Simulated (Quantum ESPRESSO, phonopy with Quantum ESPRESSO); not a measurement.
# LiF (Fm-3m): phonons against volume, part 8 of 9

Aim: how the vibrations of LiF shift with volume, and the expansion that follows.

Experimental results on record:
- volume expansion coefficient 99.6 1e-6/K and heat capacity C_P per formula unit 42 J/mol/K near room temperature (given in “High-Throughput Prediction of Finite-Temperature Properties using the Quasi-Harmonic Approximation”, 2016, arXiv:1603.06924)
- volume expansion coefficient 106.5 1e-6/K near room temperature (given in “Descriptors for thermal expansion in solids”, 2017, arXiv:1701.03966)

Quantum ESPRESSO 7.5; DFT PBE+D3(BJ), scalar-relativistic, plane waves, GBRV ultrasoft pseudopotentials.

So far. Step 24 (Phonons, V/V0 1.03): The time given is that of the 2 pw.x runs on displaced cells behind this step, not all of which are shown. Step 25 (Ground state at this cell, V/V0 0.97): The run ends at a pressure of 2.42 GPa.

### Step 26. Ph0.970 field d3hess

Input file d3hess.in:

```
&INPUT
  prefix = 'x'
  outdir = './tmp'
  step   = 0.001
/
```

The run is started by

```bash
d3hess.x -in d3hess.in > d3hess.out
```

Output:

```text
[banner, memory and clock lines left out]
Program d3hess v.7.5

     ./tmp/x.save/

     IMPORTANT: XC functional enforced from input :
     Exchange-correlation= PBE
                           (   1   4   3   4   0   0   0)
     Any further DFT definition will be discarded
     Please, verify this is what you really want

     G-vector sticks info

     Differentiation step:           0.001000000000
     DFT-D3 version:    4
     DFT-D3 threebody: F
     Using a general (and memory consuming) algorithm for any q

 |G(force)| =   4.5783119140172298E-003  supercell gradient
[...]
|H(unit cell)| =   3.5652142363934998E-008
     Displacement step:    2   3  -1

 |G(force)| =   4.5782701788182802E-003  supercell gradient
 |G(force)| =   2.1156078244991223E-008  supercell gradient for atoms in the unit cell
 |G(force)| =   2.1156078244991223E-008  unit cell gradient
     Displacement step:    2   3   1

 |G(force)| =   4.5784644431091813E-003  supercell gradient
 |G(force)| =   2.2828435941131089E-008  supercell gradient for atoms in the unit cell
 |G(force)| =   2.2828435941131089E-008  unit cell gradient
 |H(unit cell)| =   3.5652142366009534E-008

     Writing Hessian on file: ./tmp/x.hess

Note: The following floating-point exceptions are signalling: IEEE_UNDERFLOW_FLAG
```

The job ended after 2 s (1 thread of Arm Neoverse V2, shared host).

### Step 27. Zone-centre response

In a polar crystal the Born charges and ε∞ give the long-range dipole term that a finite supercell misses.

Input file ph.in:

```
phonons
&INPUTPH
  prefix = 'x'
  outdir = './tmp'
  fildyn = 'x.dyn'
  tr2_ph = 1.0d-18
  epsil  = .true.
/
0.000000000 0.000000000 0.000000000
```

Input file scf.in:

```
&CONTROL
  calculation = 'scf'
  prefix      = 'x'
  outdir      = './tmp'
  pseudo_dir  = './pseudo'
  tprnfor     = .true.
  tstress     = .true.
/
&SYSTEM
  ibrav           = 0
  nat             = 2
  ntyp            = 2
  ecutwfc         = 45.0
  ecutrho         = 270.0
  occupations     = 'fixed'
  nbnd            = 7
  vdw_corr        = 'grimme-d3'
  dftd3_version   = 4
  dftd3_threebody = .false.
/
&ELECTRONS
  conv_thr         = 1.0d-12
  mixing_beta      = 0.7
  electron_maxstep = 100
/
ATOMIC_SPECIES
 Li      6.9400  Li.upf
 F      18.9984  F.upf
CELL_PARAMETERS angstrom
     0.000000000    1.978849491    1.978849491
     1.978849491    0.000000000    1.978849491
     1.978849491    1.978849491    0.000000000
ATOMIC_POSITIONS crystal
 Li     0.000000000   0.000000000   0.000000000
 F      0.500000000   0.500000000   0.500000000
K_POINTS automatic
 12 12 12 0 0 0
```

The run is started by

```bash
OMP_NUM_THREADS=1 mpirun -n 4 ph.x -nk 4 -in ph.in > ph.out
```

Output:

```text
[banner, memory and clock lines left out]
Program PHONON v.7.5

     ./tmp/x.save/

     IMPORTANT: XC functional enforced from input :
     Exchange-correlation= PBE
                           (   1   4   3   4   0   0   0)
     Any further DFT definition will be discarded
     Please, verify this is what you really want

     G-vector sticks info

     Reading collected, re-writing distributed wavefunctions in ./tmp/

     Number and degeneracy of irreps per q-point
       N         xq(1)         xq(2)         xq(3)   N irreps
[...]
freq (    1) =       0.907796 [THz] =      30.280801 [cm-1]
     freq (    2) =       0.907796 [THz] =      30.280801 [cm-1]
     freq (    3) =       0.907796 [THz] =      30.280801 [cm-1]
     freq (    4) =      10.156218 [THz] =     338.774968 [cm-1]
     freq (    5) =      10.156218 [THz] =     338.774968 [cm-1]
     freq (    6) =      10.156218 [THz] =     338.774968 [cm-1]
 **************************************************************************

     Mode symmetry, O_h (m-3m)  point group:

     freq (   1-   3) =         30.3  [cm-1]   --> T_1u G_15  G_4- I
     freq (   4-   6) =        338.8  [cm-1]   --> T_1u G_15  G_4- I
```

Wall time 22 s (4 MPI ranks); 88 s of CPU time.

ε∞:

```
2.06 0.00 0.00
0.00 2.06 0.00
0.00 0.00 2.06
```

The Born charges sum to zero within 0.0032 e; the rest is removed before use. Acoustic frequencies in this log differ from zero by the error of the sum rule, which ph.x does not impose.

### Step 28. A displaced supercell

One atom (for the harmonic constants) or a pair of atoms (for the cubic ones) is moved by a few hundredths of an ångström; the forces on all atoms give a column of force constants. The threshold is tight because the forces are small.

System of this step: LiF. The cell holds 54 atoms: 27 Li and 27 F. Cell: a = 8.396 Å, b = 8.396 Å, c = 8.396 Å, α = 60.0°, β = 60.0°, γ = 60.0°. It derives from LiF, repeated 3×3×3.

Input file disp-00001.in:

```
&CONTROL
  calculation = 'scf'
  prefix      = 'x'
  outdir      = './tmp'
  pseudo_dir  = './pseudo'
  tprnfor     = .true.
  disk_io     = 'none'
/
&SYSTEM
  ibrav           = 0
  nat             = 54
  ntyp            = 2
  ecutwfc         = 45.0
  ecutrho         = 270.0
  occupations     = 'fixed'
  nbnd            = 137
  vdw_corr        = 'grimme-d3'
  dftd3_version   = 4
  dftd3_threebody = .false.
/
&ELECTRONS
  conv_thr         = 1.0d-11
  mixing_beta      = 0.7
  electron_maxstep = 100
/
ATOMIC_SPECIES
 Li      6.9400  Li.upf
 F      18.9984  F.upf
CELL_PARAMETERS angstrom
     0.000000000    5.936548472    5.936548472
     5.936548472    0.000000000    5.936548472
     5.936548472    5.936548472    0.000000000
ATOMIC_POSITIONS crystal
 Li     0.002382215   0.000000000   0.000000000
 Li     0.333333333   0.000000000   0.000000000
 Li     0.666666667   0.000000000   0.000000000
 Li     0.000000000   0.333333333   0.000000000
 Li     0.333333333   0.333333333   0.000000000
 Li     0.666666667   0.333333333   0.000000000
 Li     0.000000000   0.666666667   0.000000000
 Li     0.333333333   0.666666667   0.000000000
 Li     0.666666667   0.666666667   0.000000000
 Li     0.000000000   0.000000000   0.333333333
 Li     0.333333333   0.000000000   0.333333333
 Li     0.666666667   0.000000000   0.333333333
 Li     0.000000000   0.333333333   0.333333333
 Li     0.333333333   0.333333333   0.333333333
 Li     0.666666667   0.333333333   0.333333333
 Li     0.000000000   0.666666667   0.333333333
 Li     0.333333333   0.666666667   0.333333333
 Li     0.666666667   0.666666667   0.333333333
 Li     0.000000000   0.000000000   0.666666667
 Li     0.333333333   0.000000000   0.666666667
 Li     0.666666667   0.000000000   0.666666667
 Li     0.000000000   0.333333333   0.666666667
 Li     0.333333333   0.333333333   0.666666667
 Li     0.666666667   0.333333333   0.666666667
 Li     0.000000000   0.666666667   0.666666667
 Li     0.333333333   0.666666667   0.666666667
 Li     0.666666667   0.666666667   0.666666667
 F      0.166666667   0.166666667   0.166666667
 F      0.500000000   0.166666667   0.166666667
 F      0.833333333   0.166666667   0.166666667
 F      0.166666667   0.500000000   0.166666667
 F      0.500000000   0.500000000   0.166666667
 F      0.833333333   0.500000000   0.166666667
 F      0.166666667   0.833333333   0.166666667
 F      0.500000000   0.833333333   0.166666667
 F      0.833333333   0.833333333   0.166666667
 F      0.166666667   0.166666667   0.500000000
 F      0.500000000   0.166666667   0.500000000
 F      0.833333333   0.166666667   0.500000000
 F      0.166666667   0.500000000   0.500000000
 F      0.500000000   0.500000000   0.500000000
 F      0.833333333   0.500000000   0.500000000
 F      0.166666667   0.833333333   0.500000000
 F      0.500000000   0.833333333   0.500000000
 F      0.833333333   0.833333333   0.500000000
 F      0.166666667   0.166666667   0.833333333
 F      0.500000000   0.166666667   0.833333333
 F      0.833333333   0.166666667   0.833333333
 F      0.166666667   0.500000000   0.833333333
 F      0.500000000   0.500000000   0.833333333
 F      0.833333333   0.500000000   0.833333333
 F      0.166666667   0.833333333   0.833333333
 F      0.500000000   0.833333333   0.833333333
 F      0.833333333   0.833333333   0.833333333
K_POINTS automatic
 3 3 3 0 0 0
```

The run is started by

```bash
OMP_NUM_THREADS=1 mpirun -n 2 pw.x -nk 2 -in disp-00001.in > disp-00001.out
```

Output:

```text
[banner, memory and clock lines left out]
Program PWSCF v.7.5

     Message from routine setup:
     using ibrav=0 with symmetry is DISCOURAGED, use correct ibrav instead

     G-vector sticks info

     bravais-lattice index     =            0
     lattice parameter (alat)  =      15.8653  a.u.
     unit-cell volume          =    2823.7657 (a.u.)^3
     number of atoms/cell      =           54
     number of atomic types    =            2
     number of electrons       =       270.00
[...]
atom    1 type  1   force =    -0.00000000   -0.00242523   -0.00242523
     atom    2 type  1   force =     0.00000000    0.00049739    0.00049739
     atom    3 type  1   force =    -0.00000000    0.00048539    0.00048539
[...]
atom   53 type  2   force =     0.00017393   -0.00010475   -0.00010475
     atom   54 type  2   force =    -0.00017106   -0.00010412   -0.00010412

     Total force =     0.004045     Total SCF correction =     0.000000
     Message from routine punch:
     Nothing written, as per user request (disk_io='none')
[key lines of the parts left out:]
!    total energy              =   -1711.55547672 Ry
convergence has been achieved in  15 iterations
```

Wall time 8.6 min (2 MPI ranks).

### Step 29. Lattice dynamics at this volume, V/V0 0.97

This step: DFT PBE+D3(BJ), scalar-relativistic, plane waves, GBRV ultrasoft pseudopotentials (phonopy with Quantum ESPRESSO 4.10.0 / 7.5).

Run time: 8.6 min. Hardware: 4 threads; 33 min of CPU time.

No mode is imaginary beyond numerical noise along the path. The highest zone-centre mode (no LO–TO term) moved by +8.3 % for a volume change of -3.0 %.

The time given is that of the 2 pw.x runs on displaced cells behind this step, not all of which are shown.

### Step 30. Ground state at this cell, V/V0 1.05

A tight ground state at this cell gives the energy and pressure of this member.

This step: DFT PBE+D3(BJ), scalar-relativistic, plane waves, GBRV ultrasoft pseudopotentials (Quantum ESPRESSO 7.5).

System of this step: LiF. It takes space group Fm-3m (No. 225, cubic). Conventional cell: a = 4.064 Å, b = 4.064 Å, c = 4.064 Å, α = 90.00°, β = 90.00°, γ = 90.00°. Nearest to Li lie 6 F at 2.03 Å. Nearest to F lie 6 Li at 2.03 Å. Farther neighbours and most contacts between anions are not listed.

Edit scf.in of step 27 so:

```diff
@@ -29,5 +29,5 @@
 CELL_PARAMETERS angstrom
-     0.000000000    1.978849491    1.978849491
-     1.978849491    0.000000000    1.978849491
-     1.978849491    1.978849491    0.000000000
+     0.000000000    2.031820253    2.031820253
+     2.031820253    0.000000000    2.031820253
+     2.031820253    2.031820253    0.000000000
 ATOMIC_POSITIONS crystal
```

The run is started by

```bash
OMP_NUM_THREADS=1 mpirun -n 4 pw.x -nk 4 -in scf.in > scf.out
```

Output:

```text
[banner, memory and clock lines left out]
Program PWSCF v.7.5

     Message from routine setup:
     using ibrav=0 with symmetry is DISCOURAGED, use correct ibrav instead

     G-vector sticks info

     bravais-lattice index     =            0
     lattice parameter (alat)  =       5.4300  a.u.
     unit-cell volume          =     113.2094 (a.u.)^3
     number of atoms/cell      =            2
     number of atomic types    =            2
     number of electrons       =        10.00
[...]
atom    2 type  2   force =     0.00000000    0.00000000   -0.00000000

     Total force =     0.000000     Total SCF correction =     0.000000

     Computing stress (Cartesian axis) and pressure

          total   stress  (Ry/bohr**3)                   (kbar)     P=      -32.99
  -0.00022428   0.00000000   0.00000000          -32.99        0.00        0.00
  -0.00000000  -0.00022428   0.00000000           -0.00      -32.99        0.00
   0.00000000   0.00000000  -0.00022428            0.00        0.00      -32.99

     XML data file, charge density, pseudopotentials, collected wavefunctions
[key lines of the parts left out:]
!    total energy              =     -63.39058262 Ry
convergence has been achieved in  12 iterations
```

Wall time 2.2 s (4 MPI ranks).

The run ends at a pressure of -3.30 GPa.

### Step 31. Ph1.050 field d3hess

d3hess.in is that of step 26.

The run is started by

```bash
d3hess.x -in d3hess.in > d3hess.out
```

Output:

```text
[banner, memory and clock lines left out]
Program d3hess v.7.5

     ./tmp/x.save/

     IMPORTANT: XC functional enforced from input :
     Exchange-correlation= PBE
                           (   1   4   3   4   0   0   0)
     Any further DFT definition will be discarded
     Please, verify this is what you really want

     G-vector sticks info

     Differentiation step:           0.001000000000
     DFT-D3 version:    4
     DFT-D3 threebody: F
     Using a general (and memory consuming) algorithm for any q

 |G(force)| =   4.2113354177752407E-003  supercell gradient
[...]
|H(unit cell)| =   4.3251734363605169E-008
     Displacement step:    2   3  -1

 |G(force)| =   4.2113033884903749E-003  supercell gradient
 |G(force)| =   2.1628140862272220E-008  supercell gradient for atoms in the unit cell
 |G(force)| =   2.1628140862272220E-008  unit cell gradient
     Displacement step:    2   3   1

 |G(force)| =   4.2114748360155161E-003  supercell gradient
 |G(force)| =   2.6166802750292562E-008  supercell gradient for atoms in the unit cell
 |G(force)| =   2.6166802750292562E-008  unit cell gradient
 |H(unit cell)| =   4.3251734363632327E-008

     Writing Hessian on file: ./tmp/x.hess

Note: The following floating-point exceptions are signalling: IEEE_UNDERFLOW_FLAG
```

Run time: 2 s. Hardware: 1 thread.

### Step 32. Zone-centre response

In a polar crystal the Born charges and ε∞ give the long-range dipole term that a finite supercell misses.

ph.in is that of step 27.

scf.in is that of step 30.

The run is started by

```bash
OMP_NUM_THREADS=1 mpirun -n 4 ph.x -nk 4 -in ph.in > ph.out
```

Output:

```text
[banner, memory and clock lines left out]
Program PHONON v.7.5

     ./tmp/x.save/

     IMPORTANT: XC functional enforced from input :
     Exchange-correlation= PBE
                           (   1   4   3   4   0   0   0)
     Any further DFT definition will be discarded
     Please, verify this is what you really want

     G-vector sticks info

     Reading collected, re-writing distributed wavefunctions in ./tmp/

     Number and degeneracy of irreps per q-point
       N         xq(1)         xq(2)         xq(3)   N irreps
[...]
freq (    1) =       0.539440 [THz] =      17.993785 [cm-1]
     freq (    2) =       0.539440 [THz] =      17.993785 [cm-1]
     freq (    3) =       0.539440 [THz] =      17.993785 [cm-1]
     freq (    4) =       8.126567 [THz] =     271.073082 [cm-1]
     freq (    5) =       8.126567 [THz] =     271.073082 [cm-1]
     freq (    6) =       8.126567 [THz] =     271.073082 [cm-1]
 **************************************************************************

     Mode symmetry, O_h (m-3m)  point group:

     freq (   1-   3) =         18.0  [cm-1]   --> T_1u G_15  G_4- I
     freq (   4-   6) =        271.1  [cm-1]   --> T_1u G_15  G_4- I
```

Run time: 20 s. Hardware: 4 MPI ranks; 79 s of CPU time.

ε∞:

```
2.04 0.00 0.00
0.00 2.04 0.00
0.00 0.00 2.04
```

The Born charges sum to zero within 0.0034 e; the rest is removed before use. Acoustic frequencies in this log differ from zero by the error of the sum rule, which ph.x does not impose.

### Step 33. A displaced supercell

One atom (for the harmonic constants) or a pair of atoms (for the cubic ones) is moved by a few hundredths of an ångström; the forces on all atoms give a column of force constants. The threshold is tight because the forces are small.

System of this step: LiF. The cell holds 54 atoms: 27 Li and 27 F. Its edges and angles: a = 8.620 Å, b = 8.620 Å, c = 8.620 Å, α = 60.0°, β = 60.0°, γ = 60.0°. It derives from LiF, repeated 3×3×3.

Edit disp-00001.in of step 28 so:

```diff
@@ -29,7 +29,7 @@
 CELL_PARAMETERS angstrom
-     0.000000000    5.936548472    5.936548472
-     5.936548472    0.000000000    5.936548472
-     5.936548472    5.936548472    0.000000000
+     0.000000000    6.095460759    6.095460759
+     6.095460759    0.000000000    6.095460759
+     6.095460759    6.095460759    0.000000000
 ATOMIC_POSITIONS crystal
- Li     0.002382215   0.000000000   0.000000000
+ Li     0.002320109   0.000000000   0.000000000
  Li     0.333333333   0.000000000   0.000000000
```

The run is started by

```bash
OMP_NUM_THREADS=1 mpirun -n 2 pw.x -nk 2 -in disp-00001.in > disp-00001.out
```

Output:

```text
[banner, memory and clock lines left out]
Program PWSCF v.7.5

     Message from routine setup:
     using ibrav=0 with symmetry is DISCOURAGED, use correct ibrav instead

     G-vector sticks info

     bravais-lattice index     =            0
     lattice parameter (alat)  =      16.2900  a.u.
     unit-cell volume          =    3056.6535 (a.u.)^3
     number of atoms/cell      =           54
     number of atomic types    =            2
     number of electrons       =       270.00
[...]
atom    1 type  1   force =     0.00000000   -0.00191627   -0.00191627
     atom    2 type  1   force =    -0.00000000    0.00046146    0.00046146
     atom    3 type  1   force =     0.00000000    0.00045087    0.00045087
[...]
atom   53 type  2   force =     0.00016715   -0.00010104   -0.00010104
     atom   54 type  2   force =    -0.00016445   -0.00010043   -0.00010043

     Total force =     0.003349     Total SCF correction =     0.000000
     Message from routine punch:
     Nothing written, as per user request (disk_io='none')
[key lines of the parts left out:]
!    total energy              =   -1711.54567967 Ry
convergence has been achieved in  13 iterations
```

It took 8.1 min on 2 MPI ranks; 16 min of CPU time.

### Step 34. Phonons, V/V0 1.05

This step: DFT PBE+D3(BJ), scalar-relativistic, plane waves, GBRV ultrasoft pseudopotentials (phonopy with Quantum ESPRESSO 4.10.0 / 7.5).

The job ended after 8.2 min (4 threads; 33 min of CPU time).

(Continued in part 9 of 9.)

[Logs are printed without paths, hosts, clocks, repeated set-up lines and the standing remarks that a program may print on its own settings, such as how far it seeks lower states.]

[Hosts, paths, dates, database ids (printed as entryN), source tags and the programs' standing remarks are cut or masked in the printed files.]

[A step with changed settings may run another functional than the one named; its input shows which.]

[Pressures of single members of a volume series are the stress at the run's cutoff; with an incomplete basis they can lie off −dE/dV of the same runs, and they are not shown converged.]
